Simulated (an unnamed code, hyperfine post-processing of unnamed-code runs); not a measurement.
# A contact shift by hand: 35Cl in Li2VCl4

A spin-polarised calculation (DFT, PBEsol+U, plane-wave PAW, default files (PAW set soft_2), collinear spin, scalar-relativistic; the unnamed code) with all V moments parallel (S = 1.5 each) puts a spin density ρ↑ − ρ↓ of -0.09365 e/Å³, counted along the moments, at one Cl nucleus (bonded to 1 V at 2.48 Å). Take g = 2, spin-only moments and Θ = 0 K (a pure Curie law); γ/2π of 35Cl is 4.1765 MHz/T.

**Task.** Find the contact field, the hyperfine constant and the contact shift at 320 K and 400 K, supposing that the crystal is a paramagnet with these local moments at both.

1. A spin density ρ_s carries a moment density μB ρ_s, and the contact field is B_c = (2μ₀/3) μB ρ_s. For 1 e/Å³ that is 7.769 T, so B_c = -0.7276 T.

2. With H = A S·I summed over the ions, A = γB_c/(2πS) = 4.1765 × −0.7276 / 1.5 = -2.03 MHz.

3. In a field B0 the paramagnet reaches only a fraction of saturation, M/M_sat = g μB (S + 1) B0 / [3 k_B (T − Θ)]. At 320 K this is 3.4985e-03 per tesla, or 0.822 % at 2.35 T.

4. The shift is that fraction of B_c over B0, so B0 drops out: δ = -0.7276 × 3.4985e-03 × 10⁶ = -2550 ppm at 320 K.

5. At 400 K it scales by (320 − Θ)/(400 − Θ) = 0.800, to -2040 ppm.

6. The sign says that the spin at the nucleus is opposite to the V moments. Over this level and the 2 others of the session's ladder with the same moment and an open gap (any hybrids aside), the field runs from -0.728 to -0.167 T. Spin flips in this cell gave a rough Θ of -40 K, not relied on, which would scale the first shift by 0.89. Orbital and pseudocontact parts are not included.

Run time: 24 s on 4 threads of Arm Neoverse V1, shared host (unnamed code, SCF and fields at the nuclei, PBEsol+U, spin-polarised, Li2VCl4, 14 atoms, k-mesh 4×4×4, cutoff 420 eV).

[Hosts, paths, dates, database ids (printed as entryN), source tags and the programs' standing remarks are cut or masked in the printed files.]
